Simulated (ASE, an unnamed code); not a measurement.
# Settings and their price: ThI4 (P2_1/c) (120 atoms)

The cell holds 120 atoms: 24 Th and 96 I. Cell: a = 23.298 Å, b = 16.136 Å, c = 14.283 Å, α = 90.0°, β = 113.8°, γ = 90.0°. It derives from ThI4 (P2_1/c), repeated 3×2×1. ThI4, space group P2_1/c, structure from the Crystallography Open Database, 3 x 2 x 1 conventional cells; every coordinate displaced by a Gaussian of 0.01 Å.

Geometry: as in the input.

Reference run: Kohn-Sham DFT, PBE, PAW (set soft_2, large core), plane waves (unnamed code), cutoff 420 eV, Γ point, fixed occupations.

| Quantity | Value |
| --- | --- |
| r.m.s. force component | 0.07505 eV/Å |
| SCF cycles | 15 |
| time | 2.3 min on 8 threads of Arm Neoverse N1, shared host |

Variants, in no order:
A. exchange-correlation on the plain grid
B. looser SCF threshold
C. support functions low

Q: Order the variants from the smallest to the largest r.m.s. change of the forces.

B, A, C.

```tsv
variant	Δ force, r.m.s. (meV/Å)	share of r.m.s. force (%)
B. looser SCF threshold	0.075	0.100
A. exchange-correlation on the plain grid	0.283	0.376
C. support functions low	2.54	3.38
```

[Logs are printed without paths, hosts, clocks, repeated set-up lines and the standing remarks that a program may print on its own settings, such as how far it seeks lower states.]

[Hosts, paths, dates, database ids (printed as entryN), source tags and the programs' standing remarks are cut or masked in the printed files.]
